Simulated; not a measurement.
**Collinear magnetic orders of FeGe**

Wanted: the moments of FeGe and the energy of each order that was tried.

Program: an electronic-structure code. Level of theory: PBEsol; plane-wave spin-polarised DFT, collinear, default PAW files, self-consistent single point. Results are calculated unless marked as measured.

Most raw output is cut from this account.

In doubt: warnings of the run leave room for a lower electronic state (step 3), so energies may not be the lowest and differences between runs may mislead.

### Step 1. Starting point

The structure is hexagonal, space group P6/mmm (No. 191). Conventional cell: a = 4.998 Å, b = 4.998 Å, c = 4.116 Å, α = 90.00°, β = 90.00°, γ = 120.00°. Nearest to Fe lie 4 Fe at 2.50 Å and 6 Ge at 2.50 to 2.51 Å. Nearest to Ge lie 6 Fe at 2.50 Å. Nearest to Ge lie 6 Fe at 2.51 Å. Farther neighbours are not listed.

### Step 2. Start 1: ferro +++

A self-consistent run from these starting moments shows which magnetic state they lead to.

All moments start parallel, the simplest order.

input.yaml reads:

```yaml
crystal:
  lattice:
    - [4.9976023358, 0.0, 0.0]
    - [-2.4988011679, 4.3280505808, 0.0]
    - [0.0, 0.0, 4.11576135]
  atoms:
    - { symbol: Fe, position: [0.5, 0.0, 0.0], spin: 2.8 }
    - { symbol: Fe, position: [0.5, 0.5, 0.0], spin: 2.8 }
    - { symbol: Fe, position: [0.0, 0.5, 0.0], spin: 2.8 }
    - { symbol: Ge, position: [0.0, 0.0, 0.0] }
    - { symbol: Ge, position: [0.33333333, 0.66666667, 0.5] }
    - { symbol: Ge, position: [0.66666667, 0.33333333, 0.5] }
magnetization:
  spin_polarized: true
kpoints:
  mp_grid: { grid: [10, 10, 12] }
hamiltonian:
  xc: pbesol
scf:
  occupations: { method: fermi_dirac, width: 0.1 }
  lower_state_search: "off"
checkpoint:
  write: ground.run
  compress: false
  write_wavefunctions: false
  write_every: 100000
```

Started as:

```console
$ dft run input.yaml --threads 8 --pin off --max-ram 15360MiB --backend cpu --events-out ev --progress --plain --runs-dir out
```

Elapsed: 20 s, on 8 threads of Arm Neoverse V1, shared host; peak memory 1 GiB.

Site moment by atom:

| atom | site moment (μB) |
| --- | --- |
| Fe1 | 1.47 |
| Fe2 | 1.47 |
| Fe3 | 1.47 |
| Ge4 | -0.07 |
| Ge5 | -0.05 |
| Ge6 | -0.05 |

The run ends ferromagnetic, with moments up to 1.47 μB.

### Step 3. Start 2: ferri ++−

Now an order with opposed moments, at the same cutoff and smearing.

Edit input.yaml of step 2 so:

```diff
@@ -8,3 +8,3 @@
     - { symbol: Fe, position: [0.5, 0.5, 0.0], spin: 2.8 }
-    - { symbol: Fe, position: [0.0, 0.5, 0.0], spin: 2.8 }
+    - { symbol: Fe, position: [0.0, 0.5, 0.0], spin: -2.8 }
     - { symbol: Ge, position: [0.0, 0.0, 0.0] }
```

Run time: 49 s. Hardware: 8 threads; peak memory 1.7 GiB; 6.4 min of CPU time.

Site moment by atom:

```
atom  site moment (μB)
 Fe1              1.21
 Fe2              1.21
 Fe3             -1.40
 Ge4             -0.01
 Ge5             -0.01
 Ge6             -0.01
```

The run ends ferrimagnetic, with moments up to 1.40 μB, 63.2 meV an atom above the first run in free energy.

### Step 4. Start 3: antiferro q=(0,0,1/2) +−+−−+

Wavevectors q are in fractions of the reciprocal vectors of the first cell as typed.

The cell is doubled to 12 atoms to hold this order.

input.yaml, the sections that differ from step 3:

```yaml
crystal:
  lattice:
    - [4.9976023358, 0.0, 0.0]
    - [-2.4988011679, 4.3280505808, 0.0]
    - [0.0, 0.0, 8.2315227]
  atoms:
    - { symbol: Fe, position: [0.5, 0.0, 0.0], spin: 2.8 }
    - { symbol: Fe, position: [0.5, 0.0, 0.5], spin: -2.8 }
    - { symbol: Fe, position: [0.5, 0.5, 0.0], spin: 2.8 }
    - { symbol: Fe, position: [0.5, 0.5, 0.5], spin: -2.8 }
    - { symbol: Fe, position: [0.0, 0.5, 0.0], spin: -2.8 }
    - { symbol: Fe, position: [0.0, 0.5, 0.5], spin: 2.8 }
    - { symbol: Ge, position: [0.0, 0.0, 0.0] }
    - { symbol: Ge, position: [0.0, 0.0, 0.5] }
    - { symbol: Ge, position: [0.33333333, 0.66666667, 0.25] }
    - { symbol: Ge, position: [0.33333333, 0.66666667, 0.75] }
    - { symbol: Ge, position: [0.66666667, 0.33333333, 0.25] }
    - { symbol: Ge, position: [0.66666667, 0.33333333, 0.75] }
kpoints:
  mp_grid: { grid: [10, 10, 6] }
# magnetization, hamiltonian, scf, checkpoint: as in step 3
```

Elapsed: 7.6 min, on 8 threads; peak memory 8.2 GiB.

Site moment by atom:

```csv
atom,site moment (μB)
Fe1,1.55
Fe2,-1.55
Fe3,1.55
Fe4,-1.55
Fe5,1.55
Fe6,-1.55
Ge7,-0.08
Ge8,0.08
Ge9,0.00
Ge10,0.00
Ge11,0.00
Ge12,0.00
```

The run ends antiferromagnetic, with moments up to 1.55 μB; some typed moments turned over, 6.96 meV an atom below the first run in free energy.

### Step 5. Run 4 (antiferro q=(0,1/2,1/2) +−+−−+)

This order needs a doubled cell of 12 atoms.

This run holds the same structure in another cell (b 4.998 → 9.995 Å, c 8.232 → 6.474 Å, α 90.0 → 39.5°, β 90.0 → 112.7°).

input.yaml, the sections that differ from step 4:

```yaml
crystal:
  lattice:
    - [4.9976023358, 0.0, 0.0]
    - [-4.9976023358, 8.6561011616, 0.0]
    - [-2.4988011679, 4.3280505808, 4.11576135]
  atoms:
    - { symbol: Fe, position: [0.5, 0.0, 0.0], spin: 2.8 }
    - { symbol: Fe, position: [0.5, 0.5, 0.0], spin: -2.8 }
    - { symbol: Fe, position: [0.5, 0.25, 0.0], spin: 2.8 }
    - { symbol: Fe, position: [0.5, 0.75, 0.0], spin: -2.8 }
    - { symbol: Fe, position: [0.0, 0.25, 0.0], spin: -2.8 }
    - { symbol: Fe, position: [0.0, 0.75, 0.0], spin: 2.8 }
    - { symbol: Ge, position: [0.0, 0.0, 0.0] }
    - { symbol: Ge, position: [0.0, 0.5, 0.0] }
    - { symbol: Ge, position: [0.33333333, 0.083333335, 0.5] }
    - { symbol: Ge, position: [0.33333333, 0.583333335, 0.5] }
    - { symbol: Ge, position: [0.66666667, 0.916666665, 0.5] }
    - { symbol: Ge, position: [0.66666667, 0.416666665, 0.5] }
kpoints:
  mp_grid: { grid: [11, 11, 11] }
# magnetization, hamiltonian, scf, checkpoint: as in step 4
```

The job ended after 2.6 min (8 threads; peak memory 4.8 GiB; 21 min of CPU time).

The run ends antiferromagnetic, with moments up to 1.70 μB, 57.6 meV an atom above the first run in free energy.

### Step 6. Order 5, typed as antiferro q=(0,1/2,0) +−+−+−

This order needs a doubled cell of 12 atoms.

This run holds the same structure in another cell (c 6.474 → 4.116 Å, α 39.5 → 90.0°, β 112.7 → 90.0°).

input.yaml, the sections that differ from step 5:

```yaml
crystal:
  lattice:
    - [4.9976023358, 0.0, 0.0]
    - [-4.9976023358, 8.6561011616, 0.0]
    - [0.0, 0.0, 4.11576135]
  atoms:
    - { symbol: Fe, position: [0.5, 0.0, 0.0], spin: 2.8 }
    - { symbol: Fe, position: [0.5, 0.5, 0.0], spin: -2.8 }
    - { symbol: Fe, position: [0.5, 0.25, 0.0], spin: 2.8 }
    - { symbol: Fe, position: [0.5, 0.75, 0.0], spin: -2.8 }
    - { symbol: Fe, position: [0.0, 0.25, 0.0], spin: 2.8 }
    - { symbol: Fe, position: [0.0, 0.75, 0.0], spin: -2.8 }
    - { symbol: Ge, position: [0.0, 0.0, 0.0] }
    - { symbol: Ge, position: [0.0, 0.5, 0.0] }
    - { symbol: Ge, position: [0.33333333, 0.333333335, 0.5] }
    - { symbol: Ge, position: [0.33333333, 0.833333335, 0.5] }
    - { symbol: Ge, position: [0.66666667, 0.166666665, 0.5] }
    - { symbol: Ge, position: [0.66666667, 0.666666665, 0.5] }
kpoints:
  mp_grid: { grid: [10, 5, 12] }
# magnetization, hamiltonian, scf, checkpoint: as in step 5
```

It took 83 s on 8 threads; peak memory 3.1 GiB; 11 min of CPU time.

The run ends antiferromagnetic, with moments up to 1.51 μB, 32.4 meV an atom above the first run in free energy.

### Step 7. Order 6, typed as antiferro q=(0,1/2,1/2) +−+−+−

The cell is doubled to 12 atoms to hold this order.

input.yaml, the sections that differ from step 6:

```yaml
crystal:
  lattice:
    - [4.9976023358, 0.0, 0.0]
    - [-4.9976023358, 8.6561011616, 0.0]
    - [-2.4988011679, 4.3280505808, 4.11576135]
  atoms:
    - { symbol: Fe, position: [0.5, 0.0, 0.0], spin: 2.8 }
    - { symbol: Fe, position: [0.5, 0.5, 0.0], spin: -2.8 }
    - { symbol: Fe, position: [0.5, 0.25, 0.0], spin: 2.8 }
    - { symbol: Fe, position: [0.5, 0.75, 0.0], spin: -2.8 }
    - { symbol: Fe, position: [0.0, 0.25, 0.0], spin: 2.8 }
    - { symbol: Fe, position: [0.0, 0.75, 0.0], spin: -2.8 }
    - { symbol: Ge, position: [0.0, 0.0, 0.0] }
    - { symbol: Ge, position: [0.0, 0.5, 0.0] }
    - { symbol: Ge, position: [0.33333333, 0.083333335, 0.5] }
    - { symbol: Ge, position: [0.33333333, 0.583333335, 0.5] }
    - { symbol: Ge, position: [0.66666667, 0.916666665, 0.5] }
    - { symbol: Ge, position: [0.66666667, 0.416666665, 0.5] }
kpoints:
  mp_grid: { grid: [11, 11, 11] }
# magnetization, hamiltonian, scf, checkpoint: as in step 6
```

Run time: 2.5 min. Hardware: 8 threads; peak memory 4.8 GiB.

The run ends antiferromagnetic, with moments up to 1.60 μB, 27.2 meV an atom above the first run in free energy.

### Step 8. Ranking

Lowest of the starts tried; no proof of the ground state; «order kept» is no where a typed moment turned over or fell under 0.15 μB. Ranking, by row:

```csv
typed order,final state,order kept,energy over the lowest (meV an atom),energy (meV a magnetic atom),largest moment (μB),net moment (μB a cell),atoms
"antiferro q=(0,0,1/2) +-+--+",antiferromagnetic,no,0,0,1.555,0,12
ferro +++,ferromagnetic,yes,6.961,13.92,1.469,4.143,6
"antiferro q=(0,1/2,1/2) +-+-+-",antiferromagnetic,yes,34.2,68.41,1.597,0,12
"antiferro q=(0,1/2,0) +-+-+-",antiferromagnetic,yes,39.4,78.8,1.511,0,12
"antiferro q=(0,1/2,1/2) +-+--+",antiferromagnetic,yes,64.55,129.1,1.695,0,12
ferri ++-,ferrimagnetic,yes,70.16,140.3,1.399,0.948,6
```

### Step 9. Outcome

```json
{
  "lowest state found": "antiferromagnetic (typed antiferro q=(0,0,1/2) +−+−−+)",
  "largest site moment in that state": "1.55 μB",
  "net moment a cell in that state": "0 μB",
  "next state": "ferromagnetic, 13.9 meV a magnetic atom higher"
}
```

What this shows: Of the runs that finished, the antiferromagnetic state from the start «antiferro q=(0,0,1/2) +−+−−+» lies lowest, with moments up to 1.55 μB, 14 meV a magnetic atom below the next, a ferromagnetic state. 1 of 6 starts lost or turned typed moments, so their energies belong to the state reached, not the one typed. These are free energies at a smearing of 0.1 eV; extrapolated to zero width the step to the next state is 16.1 meV a magnetic atom.

**Limits.** The k meshes of the cells are not all equivalent, which blurs small differences. Only free energies at a smearing of 0.1 eV are compared; with states at the Fermi level the differences shift at zero width. Only 6 distinct collinear end states were compared; further patterns, canted and longer-period orders are not in the ranking. The cell is a computed entry of a database, at its computed volume; whether it is the phase that this substance takes at low temperature was not checked, so the results belong to this structure alone. The program's own search for lower states was off in the run that this rests on.

[Logs and program files are shortened in this print: banners, set-up blocks, solver, clock and traceback lines can be left out without a mark of their own.]

[Logs are printed without paths, hosts, clocks, repeated set-up lines and the standing remarks that a program may print on its own settings, such as how far it seeks lower states.]

[Hosts, paths, dates, database ids (printed as entryN), source tags and the programs' standing remarks are cut or masked in the printed files.]

[Where a cell is said to come from a database of computed structures, the database is the Materials Project.]
